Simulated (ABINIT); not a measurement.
# A GW chain in ABINIT: CaF2 (Fluorite)

Wanted: ground state, empty states, screening and self-energy for CaF2 (Fluorite).

Method: PBE and many-body steps on it, plane waves, in ABINIT 10.8.3.

**1. Set-up**

It takes space group Fm-3m (No. 225, cubic). Conventional cell: a = 5.462 Å, b = 5.462 Å, c = 5.462 Å, α = 90.00°, β = 90.00°, γ = 90.00°. Nearest to Ca lie 8 F at 2.37 Å. F has 4 Ca at 2.37 Å nearest. Farther neighbours and most contacts between anions are not listed.

The cell and positions come from the Crystallography Open Database and are kept as given unless a step says otherwise.

**2. Ground state**

This step: ABINIT 10.8.3; DFT, PBE, plane waves, norm-conserving pseudopotentials.

The ground-state density comes first.

run.abi reads:

```
acell 3*1.0 Angstrom
rprim 
  0.000000000000 2.731000000000 2.731000000000
  2.731000000000 0.000000000000 2.731000000000
  2.731000000000 2.731000000000 -0.000000000000
ntypat 2
znucl 20 9
natom 3
typat 1 2 2
xred 
  0.000000000000 0.000000000000 0.000000000000
  0.250000000000 0.250000000000 0.250000000000
  0.750000000000 0.750000000000 0.750000000000
pp_dirpath "pseudos"
pseudos "Ca.upf, F.upf"
ecut 36
ngkpt 6 6 6
nshiftk 1
shiftk 0 0 0
kptopt 1
chksymbreak 0
nband 17
occopt 1
tolvrs 1e-10
nstep 60
prtwf 0
optforces 0
optstress 0
indata_prefix "in"
outdata_prefix "out"
tmpdata_prefix "tmp"
```

Command:

```
$ OMP_NUM_THREADS=1 mpirun -n 4 abinit run.abi > log
```

Numbers of over 12 decimals in the logs are rounded to 6 here.

Output:

```text
.Version 10.8.3 of ABINIT. v10.8.2 released Aug 2026.

 Symmetries : space group Fm -3 m (#225); Bravais cF (face-center cubic)
================================================================================
 Values of the parameters that define the memory need of the present run
     intxc =       0    ionmov =       0      iscf =       7    lmnmax =       6
     lnmax =       6     mgfft =      40  mpssoang =       3    mqgrid =    3001
     natom =       3  nloc_mem =       1    nspden =       1   nspinor =       1
    nsppol =       1      nsym =      48    n1xccc =    2501    ntypat =       2
    occopt =       1   xclevel =       2
-    mband =          17        mffmem =           1         mkmem =           4
       mpw =        2858          nfft =       64000          nkpt =          16
================================================================================
  Rough estimation (10% accuracy) of disk space for files :
================================================================================

--------------------------------------------------------------------------------
------------- Echo of variables that govern the present computation ------------
--------------------------------------------------------------------------------
 -outvars: echo values of preprocessed input variables --------
            acell      1.8897261259E+00  1.8897261259E+00  1.8897261259E+00 Bohr

      chksymbreak           0
             ecut      3.60000000E+01 Hartree
-          fftalg         312

              ixc     -101130
              kpt      0.00000000E+00  0.00000000E+00  0.00000000E+00
                       1.66666667E-01  0.00000000E+00  0.00000000E+00
                       3.33333333E-01  0.00000000E+00  0.00000000E+00
                       5.00000000E-01  0.00000000E+00  0.00000000E+00
                       1.66666667E-01  1.66666667E-01  0.00000000E+00
                       3.33333333E-01  1.66666667E-01  0.00000000E+00
                       5.00000000E-01  1.66666667E-01  0.00000000E+00
                      -3.33333333E-01  1.66666667E-01  0.00000000E+00
                      -1.66666667E-01  1.66666667E-01  0.00000000E+00
   [... 5 further rows ...]
                      -3.33333333E-01  3.33333333E-01  1.66666667E-01
                      -3.33333333E-01  5.00000000E-01  1.66666667E-01
         kptrlatt        6    0    0      0    6    0      0    0    6
          kptrlen      4.37911969E+01
P           mkmem           4
            natom           3
            nband          17
            ngfft          40      40      40
             nkpt          16
            nstep          60
             nsym          48
           ntypat           2
              occ      2.000000  2.000000  2.000000  2.000000  2.000000  2.000000
                       2.000000  2.000000  2.000000  2.000000  2.000000  2.000000
                       0.000000  0.000000  0.000000  0.000000  0.000000
        optforces           0
        optstress           0
            prtwf           0
            rprim      0.0000000000E+00  2.7310000000E+00  2.7310000000E+00
[...]
spgroup         225

           tolvrs      1.00000000E-10

             xred      0.0000000000E+00  0.0000000000E+00  0.0000000000E+00
[...]
znucl       20.00000    9.00000

================================================================================

 chkinp: Checking input parameters for consistency.

================================================================================
== DATASET  1 ==================================================================
-   mpi_nproc: 4, omp_nthreads: 1 (-1 if OMP is not activated)

--- !DatasetInfo
iteration_state: {dtset: 1, }
dimensions: {natom: 3, nkpt: 16, mband: 17, nsppol: 1, nspinor: 1, nspden: 1, mpw: 2858, }
cutoff_energies: {ecut:  36.0, pawecutdg:  -1.0, }
electrons: {nelect:   2.40000000E+01, charge:   0.00000000E+00, occopt:   1.00000000E+00, tsmear:   1.00000000E-02, }

 Real(R)+Recip(G) space primitive vectors, cartesian coordinates (Bohr,Bohr^-1):
 R(1)=  0.0000000  5.1608420  5.1608420  G(1)= -0.0968834  0.0968834  0.0968834
 R(2)=  5.1608420  0.0000000  5.1608420  G(2)=  0.0968834 -0.0968834  0.0968834
 R(3)=  5.1608420  5.1608420  0.0000000  G(3)=  0.0968834  0.0968834 -0.0968834
 Unit cell volume ucvol=  2.7491073E+02 bohr^3
 Angles (23,13,12)=  6.00000000E+01  6.00000000E+01  6.00000000E+01 degrees

 getcut: wavevector=  0.0000  0.0000  0.0000  ngfft=  40  40  40
         ecut(hartree)=     36.000   => boxcut(ratio)=   2.02912

--- Pseudopotential description ------------------------------------------------
- Ca Generated using ONCVPSP code by D. R. Hamann
- 20.00000  10.00000  171031                  znucl, zion, pspdat
12 -101130 2 -1 1766                          pspcod,pspxc,lmax,lloc,mmax
     nproj     2     2     2
  pspatm : epsatm=   12.33471919
         --- l  ekb(1:nproj) -->
[...]
pspatm: atomic psp has been read  and splines computed

- F Generated using ONCVPSP code by D. R. Hamann
-  9.00000   7.00000  171031                  znucl, zion, pspdat
12 -101130 2 -1 832                           pspcod,pspxc,lmax,lloc,mmax
     nproj     2     2     1
  pspatm : epsatm=    4.87625608
         --- l  ekb(1:nproj) -->
[...]
2   -2.441503
 pspatm: atomic psp has been read  and splines computed

   5.30093553E+02                                ecore*ucvol(ha*bohr**3)
--------------------------------------------------------------------------------

_setup2: Arith. and geom. avg. npw (full set) are    2834.199    2834.169

================================================================================

--- !BeginCycle
iteration_state: {dtset: 1, }
solver: {iscf: 7, nstep: 60, nline: 4, wfoptalg: 0, }
tolerances: {tolvrs: 1.00E-10, }

     iter   Etot(hartree)      deltaE(h)  residm     vres2
 ETOT  1  -88.154865761031    -8.815E+01 8.809E-02 2.741E+02
 ETOT  2  -88.178871974641    -2.401E-02 5.204E-02 3.053E+02
 ETOT  3  -88.283308138808    -1.044E-01 4.889E-03 5.949E+00
 ETOT  4  -88.284721903224    -1.414E-03 2.727E-03 1.712E-01
 ETOT  5  -88.284735409524    -1.351E-05 2.334E-03 1.300E-02
 ETOT  6  -88.284736052255    -6.427E-07 5.783E-03 3.836E-04
 ETOT  7  -88.284736062088    -9.832E-09 1.897E-03 4.369E-06
 ETOT  8  -88.284736063206    -1.118E-09 3.032E-03 6.264E-08
 ETOT  9  -88.284736063219    -1.265E-11 6.302E-04 3.478E-09
 ETOT 10  -88.284736063216     3.126E-12 8.414E-04 4.482E-11

 At SCF step   10       vres2   =  4.48E-11 < tolvrs=  1.00E-10 =>converged.

--- !ResultsGS
iteration_state: {dtset: 1, }
comment   : Summary of ground state results
lattice_vectors:
- [  0.0000000,   5.1608420,   5.1608420, ]
- [  5.1608420,   0.0000000,   5.1608420, ]
- [  5.1608420,   5.1608420,  -0.0000000, ]
lattice_lengths: [   7.29853,    7.29853,    7.29853, ]
lattice_angles: [ 60.000,  60.000,  60.000, ] # degrees, (23, 13, 12)
lattice_volume:   2.7491073E+02
convergence: {deltae:  3.126E-12, res2:  4.482E-11, residm:  8.414E-04, diffor:  0.000E+00, }
etotal    :  -8.82847361E+01
entropy   :   0.00000000E+00
fermie    :   4.44485800E-02
cartesian_stress_tensor: null
pressure_GPa: null
xred      :
- [  0.0000E+00,   0.0000E+00,   0.0000E+00, Ca]
- [  2.5000E-01,   2.5000E-01,   2.5000E-01,  F]
- [  7.5000E-01,   7.5000E-01,   7.5000E-01,  F]
cartesian_forces: null
force_length_stats: {min: null, max: null, mean: null, }

 Integrated electronic density in atomic spheres:
 ------------------------------------------------
 Atom  Sphere_radius  Integrated_density
[...]
2        2.00000          7.07180361
    3        2.00000          7.07180361
================================================================================

 ----iterations are completed or convergence reached----

 Mean square residual over all n,k,spin=   73.289E-07; max=  84.140E-05
 reduced coordinates (array xred) for    3 atoms
       0.000000000000      0.000000000000      0.000000000000
       0.250000000000      0.250000000000      0.250000000000
       0.750000000000      0.750000000000      0.750000000000
 rms dE/dt=  0.0000E+00; max dE/dt=  0.0000E+00; dE/dt below (all hartree)
    1       0.000000000000      0.000000000000      0.000000000000
    2       0.000000000000      0.000000000000      0.000000000000
    3       0.000000000000      0.000000000000      0.000000000000

 cartesian coordinates (angstrom) at end:
    1      0.000000     0.000000     0.000000
    2      1.365500     1.365500     1.365500
    3      4.096500     4.096500     4.096500
 length scales=  1.889726125908  1.889726125908  1.889726125908 bohr
              =  1.000000000000  1.000000000000  1.000000000000 angstroms
 prteigrs : about to open file out_EIG
 Fermi (or HOMO) energy (hartree) =   0.04445   Average Vxc (hartree)=  -0.35627
 Eigenvalues (hartree) for nkpt=  16  k points:
 kpt#   1, nband= 17, wtk=  0.00463, kpt=  0.0000  0.0000  0.0000 (reduced coord)
  -1.27968   -0.68522   -0.65691   -0.57890   -0.57890   -0.57890   -0.03237   -0.03237
  -0.03237    0.03516    0.03516    0.03516    0.31390    0.38217    0.38217    0.45720
   0.45720
 prteigrs : prtvol=0 or 1, do not print more k-points.

--- !EnergyTerms
iteration_state     : {dtset: 1, }
comment             : Components of total free energy in Hartree
kinetic             :  4.57674087367182E+01
hartree             :  2.24567023832732E+01
xc                  : -1.85392509793916E+01
Ewald energy        : -6.00259886384456E+01
psp_core            :  1.92823882838467E+00
local_psp           : -7.79686075591101E+01
non_local_psp       : -1.90323883464445E+00
total_energy        : -8.82847360632157E+01
total_energy_eV     : -2.40235005264065E+03
band_energy         : -8.70401713979716E+00

== END DATASET(S) ==============================================================
================================================================================

 -outvars: echo values of variables after computation  --------
           etotal     -8.8284736063E+01
            nband          17
             nkpt          16
          spgroup         225
 [... the other variables as echoed above ...]

 Calculation completed.
```

The job ended after 7.6 s (4 MPI ranks of Arm Neoverse V2, shared host; peak memory 0.29 GiB).

This step gave:

- total energy: -2402.3501 eV
- gap: 7.332 eV
- k of the valence top: 0.5, 0.5, 0
- k of the conduction bottom: 0, 0, 0
- least direct gap: 7.585 eV

The gap is indirect, with the least direct gap 0.25 eV higher.

**3. Bands along the symmetry lines**

The cheap functional maps the bands first; the places of the edges decide which points the dearer methods must see.

run.abi reads:

```
acell 3*1.0 Angstrom
rprim 
  0.000000000000 2.731000000000 2.731000000000
  2.731000000000 0.000000000000 2.731000000000
  2.731000000000 2.731000000000 -0.000000000000
ntypat 2
znucl 20 9
natom 3
typat 1 2 2
xred 
  0.000000000000 0.000000000000 0.000000000000
  0.250000000000 0.250000000000 0.250000000000
  0.750000000000 0.750000000000 0.750000000000
pp_dirpath "pseudos"
pseudos "Ca.upf, F.upf"
ecut 36
iscf -2
irdden 1
kptopt 0
nkpt 50
kpt 
  0.00000000 0.00000000 0.00000000
  0.06250000 0.00000000 0.06250000
  0.12500000 0.00000000 0.12500000
  0.18750000 0.00000000 0.18750000
  0.25000000 0.00000000 0.25000000
  0.31250000 0.00000000 0.31250000
  0.37500000 0.00000000 0.37500000
  0.43750000 0.00000000 0.43750000
  0.50000000 0.00000000 0.50000000
  0.51562500 0.03125000 0.51562500
  0.53125000 0.06250000 0.53125000
  0.54687500 0.09375000 0.54687500
  0.56250000 0.12500000 0.56250000
  0.57812500 0.15625000 0.57812500
  0.59375000 0.18750000 0.59375000
  0.60937500 0.21875000 0.60937500
  0.62500000 0.25000000 0.62500000
  0.37500000 0.37500000 0.75000000
  0.32812500 0.32812500 0.65625000
  0.28125000 0.28125000 0.56250000
  0.23437500 0.23437500 0.46875000
  0.18750000 0.18750000 0.37500000
  0.14062500 0.14062500 0.28125000
  0.09375000 0.09375000 0.18750000
  0.04687500 0.04687500 0.09375000
  0.00000000 0.00000000 0.00000000
  0.06250000 0.06250000 0.06250000
  0.12500000 0.12500000 0.12500000
  0.18750000 0.18750000 0.18750000
  0.25000000 0.25000000 0.25000000
  0.31250000 0.31250000 0.31250000
  0.37500000 0.37500000 0.37500000
  0.43750000 0.43750000 0.43750000
  0.50000000 0.50000000 0.50000000
  0.50000000 0.46875000 0.53125000
  0.50000000 0.43750000 0.56250000
  0.50000000 0.40625000 0.59375000
  0.50000000 0.37500000 0.62500000
  0.50000000 0.34375000 0.65625000
  0.50000000 0.31250000 0.68750000
  0.50000000 0.28125000 0.71875000
  0.50000000 0.25000000 0.75000000
  0.50000000 0.21875000 0.71875000
  0.50000000 0.18750000 0.68750000
  0.50000000 0.15625000 0.65625000
  0.50000000 0.12500000 0.62500000
  0.50000000 0.09375000 0.59375000
  0.50000000 0.06250000 0.56250000
  0.50000000 0.03125000 0.53125000
  0.50000000 0.00000000 0.50000000
istwfk *1
nband 19
nbdbuf 2
tolwfr 1e-08
nstep 40
prtwf 0
prtvol 0
indata_prefix "in"
outdata_prefix "out"
tmpdata_prefix "tmp"
```

Output:

```text
.Version 10.8.3 of ABINIT. v10.8.2 released Aug 2026.

 Symmetries : space group Fm -3 m (#225); Bravais cF (face-center cubic)
[... echo of the input left out ...]
== DATASET  1 ==================================================================
-   mpi_nproc: 4, omp_nthreads: 1 (-1 if OMP is not activated)

--- !DatasetInfo
iteration_state: {dtset: 1, }
dimensions: {natom: 3, nkpt: 50, mband: 19, nsppol: 1, nspinor: 1, nspden: 1, mpw: 2874, }
cutoff_energies: {ecut:  36.0, pawecutdg:  -1.0, }
electrons: {nelect:   2.40000000E+01, charge:   0.00000000E+00, occopt:   1.00000000E+00, tsmear:   1.00000000E-02, }

 Real(R)+Recip(G) space primitive vectors, cartesian coordinates (Bohr,Bohr^-1):
 R(1)=  0.0000000  5.1608420  5.1608420  G(1)= -0.0968834  0.0968834  0.0968834
 R(2)=  5.1608420  0.0000000  5.1608420  G(2)=  0.0968834 -0.0968834  0.0968834
 R(3)=  5.1608420  5.1608420  0.0000000  G(3)=  0.0968834  0.0968834 -0.0968834
 Unit cell volume ucvol=  2.7491073E+02 bohr^3
 Angles (23,13,12)=  6.00000000E+01  6.00000000E+01  6.00000000E+01 degrees

 getcut: wavevector=  0.0000  0.0000  0.0000  ngfft=  40  40  40
         ecut(hartree)=     36.000   => boxcut(ratio)=   2.02912

--- Pseudopotential description ------------------------------------------------
- Ca Generated using ONCVPSP code by D. R. Hamann
- 20.00000  10.00000  171031                  znucl, zion, pspdat
12 -101130 2 -1 1766                          pspcod,pspxc,lmax,lloc,mmax
     nproj     2     2     2
  pspatm : epsatm=   12.33471919
         --- l  ekb(1:nproj) -->
             0   10.063789    0.972391
             1    3.049878    0.471799
             2   -3.406671   -1.078890
 pspatm: atomic psp has been read  and splines computed

- F Generated using ONCVPSP code by D. R. Hamann
-  9.00000   7.00000  171031                  znucl, zion, pspdat
12 -101130 2 -1 832                           pspcod,pspxc,lmax,lloc,mmax
     nproj     2     2     1
  pspatm : epsatm=    4.87625608
         --- l  ekb(1:nproj) -->
[...]
2   -2.441503
 pspatm: atomic psp has been read  and splines computed

--------------------------------------------------------------------------------

================================================================================
 prteigrs : about to open file out_EIG
 Non-SCF case, kpt    1 (  0.00000  0.00000  0.00000), residuals and eigenvalues=
  1.90E-09  6.74E-09  7.42E-09  1.22E-09  2.24E-09  4.17E-09  2.64E-09  3.02E-09
  2.39E-09  3.12E-09  6.04E-09  6.53E-09  9.95E-10  5.94E-09  8.03E-09  9.79E-09
[...]
-1.2797E+00 -6.8522E-01 -6.5691E-01 -5.7890E-01 -5.7890E-01 -5.7890E-01
 -3.2367E-02 -3.2367E-02 -3.2367E-02  3.5160E-02  3.5160E-02  3.5160E-02
  3.1390E-01  3.8217E-01  3.8217E-01  4.5720E-01  4.5720E-01  4.5720E-01
  6.6866E-01
 Non-SCF case, kpt    2 (  0.06250  0.00000  0.06250), residuals and eigenvalues=
  7.73E-09  6.58E-09  4.58E-09  1.60E-09  7.62E-09  2.50E-09  1.93E-09  3.07E-09
[...]
6.6486E-01
 Non-SCF case, kpt    3 (  0.12500  0.00000  0.12500), residuals and eigenvalues=
[...]
6.5618E-01
[...]
Non-SCF case, kpt   49 (  0.50000  0.03125  0.53125), residuals and eigenvalues=
[...]
5.8984E-01
 Non-SCF case, kpt   50 (  0.50000  0.00000  0.50000), residuals and eigenvalues=
[...]
-5.4144E-02 -1.5724E-02 -1.5724E-02  3.1282E-02  3.1282E-02  4.4449E-02
  3.4376E-01  3.9508E-01  4.1553E-01  4.4421E-01  4.4421E-01  5.3467E-01
  5.9030E-01

--- !ResultsGS
iteration_state: {dtset: 1, }
comment   : Summary of ground state results
lattice_vectors:
- [  0.0000000,   5.1608420,   5.1608420, ]
- [  5.1608420,   0.0000000,   5.1608420, ]
- [  5.1608420,   5.1608420,  -0.0000000, ]
lattice_lengths: [   7.29853,    7.29853,    7.29853, ]
lattice_angles: [ 60.000,  60.000,  60.000, ] # degrees, (23, 13, 12)
lattice_volume:   2.7491073E+02
convergence: {deltae:  0.000E+00, res2:  0.000E+00, residm:  9.965E-09, diffor:  0.000E+00, }
etotal    :  -8.82847361E+01
entropy   :   0.00000000E+00
fermie    :   4.44485800E-02
cartesian_stress_tensor: null
pressure_GPa: null
xred      :
- [  0.0000E+00,   0.0000E+00,   0.0000E+00, Ca]
- [  2.5000E-01,   2.5000E-01,   2.5000E-01,  F]
- [  7.5000E-01,   7.5000E-01,   7.5000E-01,  F]
cartesian_forces: null
force_length_stats: {min: null, max: null, mean: null, }

 Integrated electronic density in atomic spheres:
 ------------------------------------------------
 Atom  Sphere_radius  Integrated_density
[...]
================================================================================

 ----iterations are completed or convergence reached----

 Mean square residual over all n,k,spin=   51.124E-10; max=  99.648E-10
 reduced coordinates (array xred) for    3 atoms
[...]
cartesian coordinates (angstrom) at end:
    1      0.000000     0.000000     0.000000
    2      1.365500     1.365500     1.365500
    3      4.096500     4.096500     4.096500
 length scales=  1.889726125908  1.889726125908  1.889726125908 bohr
              =  1.000000000000  1.000000000000  1.000000000000 angstroms
 prteigrs : about to open file out_EIG
 Eigenvalues (hartree) for nkpt=  50  k points:
 kpt#   1, nband= 19, wtk=  1.00000, kpt=  0.0000  0.0000  0.0000 (reduced coord)
[...]
kpt#   2, nband= 19, wtk=  1.00000, kpt=  0.0625  0.0000  0.0625 (reduced coord)
[...]
kpt#   3, nband= 19, wtk=  1.00000, kpt=  0.1250  0.0000  0.1250 (reduced coord)
[...]
kpt#  49, nband= 19, wtk=  1.00000, kpt=  0.5000  0.0313  0.5313 (reduced coord)
[...]
0.44424    0.53686    0.58984
 kpt#  50, nband= 19, wtk=  1.00000, kpt=  0.5000  0.0000  0.5000 (reduced coord)
  -1.27807   -0.69775   -0.66805   -0.58268   -0.58268   -0.55409   -0.05414   -0.01572
  -0.01572    0.03128    0.03128    0.04445    0.34376    0.39508    0.41553    0.44421
   0.44421    0.53467    0.59030

== END DATASET(S) ==============================================================
================================================================================

 -outvars: echo values of variables after computation  --------
            nband          19
             nkpt          50
          spgroup         225
 [... the other variables as echoed above ...]

 Calculation completed.
```

It took 11 s on 4 MPI ranks; peak memory 0.28 GiB; 43 s of CPU time.

Numbers from this step:

```
gap                        : 7.332 eV
k of the valence top       : 0.5, 0, 0.5
k of the conduction bottom : 0, 0, 0
least direct gap           : 7.585 eV
```

The gap is 7.332 eV, as in the run before at this level.

The electronic bands at the labelled points (eV, zero at the top of the highest filled band):

```csv
point,band 9,band 10,band 11,band 12,band 13,band 14,band 15,band 16
Γ,-2.09,-0.25,-0.25,-0.25,7.33,9.19,9.19,11.23
halfway,-1.60,-1.13,-0.25,-0.25,8.63,9.51,9.61,10.51
X,-1.64,-0.36,-0.36,0.00,8.14,9.54,10.10,10.88
halfway,-1.60,-0.43,-0.38,-0.02,8.22,9.59,10.02,10.67
U,-1.49,-0.64,-0.44,-0.10,8.40,9.73,9.83,10.36
jump to K,-1.49,-0.64,-0.44,-0.10,8.40,9.73,9.83,10.36
halfway,-1.33,-1.17,-0.80,-0.22,8.82,9.29,9.58,10.57
Γ,-2.09,-0.25,-0.25,-0.25,7.33,9.19,9.19,11.23
halfway,-1.67,-0.81,-0.50,-0.50,8.63,9.30,9.30,10.85
L,-1.28,-1.23,-0.83,-0.83,9.40,9.40,9.77,10.77
halfway,-1.26,-0.96,-0.49,-0.42,8.75,9.58,9.88,10.33
W,-1.03,-1.03,-0.27,-0.09,8.47,9.76,9.95,9.95
halfway,-1.47,-0.56,-0.32,-0.04,8.29,9.64,9.95,10.48
X,-1.64,-0.36,-0.36,0.00,8.14,9.54,10.10,10.88
```

[end of part 1 of 2]

[Paths, hosts, dates, memory and timing lines, banners, echoed tables and standing remarks are left out of the program output.]

[Logs are printed without paths, hosts, clocks, repeated set-up lines and the standing remarks that a program may print on its own settings, such as how far it seeks lower states.]

[Runs of the session that timed out or met a known fault of the program may be left out.]

[Hosts, paths, dates, database ids (printed as entryN), source tags and the programs' standing remarks are cut or masked in the printed files.]

[G0W0 gaps are taken among the corrected bands and points alone; a level outside them can change the order at an edge.]

[Where the unnamed code stands beside ABINIT at settings called matched, ABINIT's density can come from a denser mesh and the files from another edition; pairs whose starting gaps differed by over 0.03 eV were left out, so agreement reads better than it is.]
